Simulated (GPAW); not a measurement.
Entries from a set of simulations; values are calculated unless marked as measured.

**Diamond (Fd-3m, 2 atoms a cell): one start, several treatments of the self-energy**

The structure is cubic, space group Fd-3m (No. 227). The conventional cell has a = 3.567 Å, b = 3.567 Å, c = 3.567 Å, α = 90.00°, β = 90.00°, γ = 90.00°. Nearest to C lie 4 C at 1.54 Å.

* method: DFT, LDA, plane waves, PAW (and 1 further level or step)
* program: GPAW 26.7.0
* settings of one run: cutoff 600 eV, GPAW PAW setups 1.2.1 data release, 8×8×8 k-mesh, nbands 69
* cost: 3 runs, 3 min in all on 4 MPI ranks of Arm Neoverse N1, shared host (the runs of this entry)
* notes: The cell and positions come from the Crystallography Open Database and are kept as given unless a step says otherwise. Bands and cutoff are finite, so the gap is not at the basis limit. The miss can reach some tenths of an eV and take either sign; the mesh is an error of its own.
* G0W0, Godby-Needs plasmon pole: 5.377 eV
* G0W0 with rALDA vertex: 5.284 eV
* known limits: not at the basis limit

G0W0 with rALDA vertex: −0.094 eV against G0W0, Godby-Needs plasmon pole, at other bands or cutoff, so not like for like. With the rALDA kernel as a vertex the gap is 5.28 eV (in the polarisability), 5.51 eV (in the self-energy) and 5.41 eV (in both), against 5.38 eV without.

**How the form of the self-energy moves the gap of LiBr (Fm-3m)**

It takes space group Fm-3m (No. 225, cubic). The conventional cell has a = 5.501 Å, b = 5.501 Å, c = 5.501 Å, α = 90.00°, β = 90.00°, γ = 90.00°. Nearest to Li lie 6 Br at 2.75 Å. Br has 6 Li at 2.75 Å nearest. Farther neighbours and most contacts between anions are not listed.

* method: DFT, PBE, plane waves, PAW (and 1 further level or step)
* program: GPAW 26.7.0
* settings of one run: cutoff 600 eV, GPAW PAW setups 1.2.1 data release, 6×6×6 k-mesh, nbands 228
* cost: 3 runs, 21 min in all on 4 MPI ranks of Arm Neoverse N1, shared host (the runs of this entry)
* notes: The cell and positions come from the Crystallography Open Database and are kept as given unless a step says otherwise. Limits: no spin-orbit coupling. Bands and cutoff are finite, so the gap is not at the basis limit. The miss can reach some tenths of an eV and take either sign; the mesh is an error of its own.
* G0W0, Godby-Needs plasmon pole: 7.165 eV
* G0W0 with rALDA vertex: 7.126 eV
* known limits: not at the basis limit; no spin-orbit coupling

G0W0 with rALDA vertex: −0.039 eV against G0W0, Godby-Needs plasmon pole, at other bands or cutoff, so not like for like. With the rALDA kernel as a vertex the gap is 6.97 eV (in the polarisability), 7.34 eV (in the self-energy) and 7.16 eV (in both), against 7.16 eV without.

[Runs of the session that timed out or met a known fault of the program may be left out.]

[Hosts, paths, dates, database ids (printed as entryN), source tags and the programs' standing remarks are cut or masked in the printed files.]
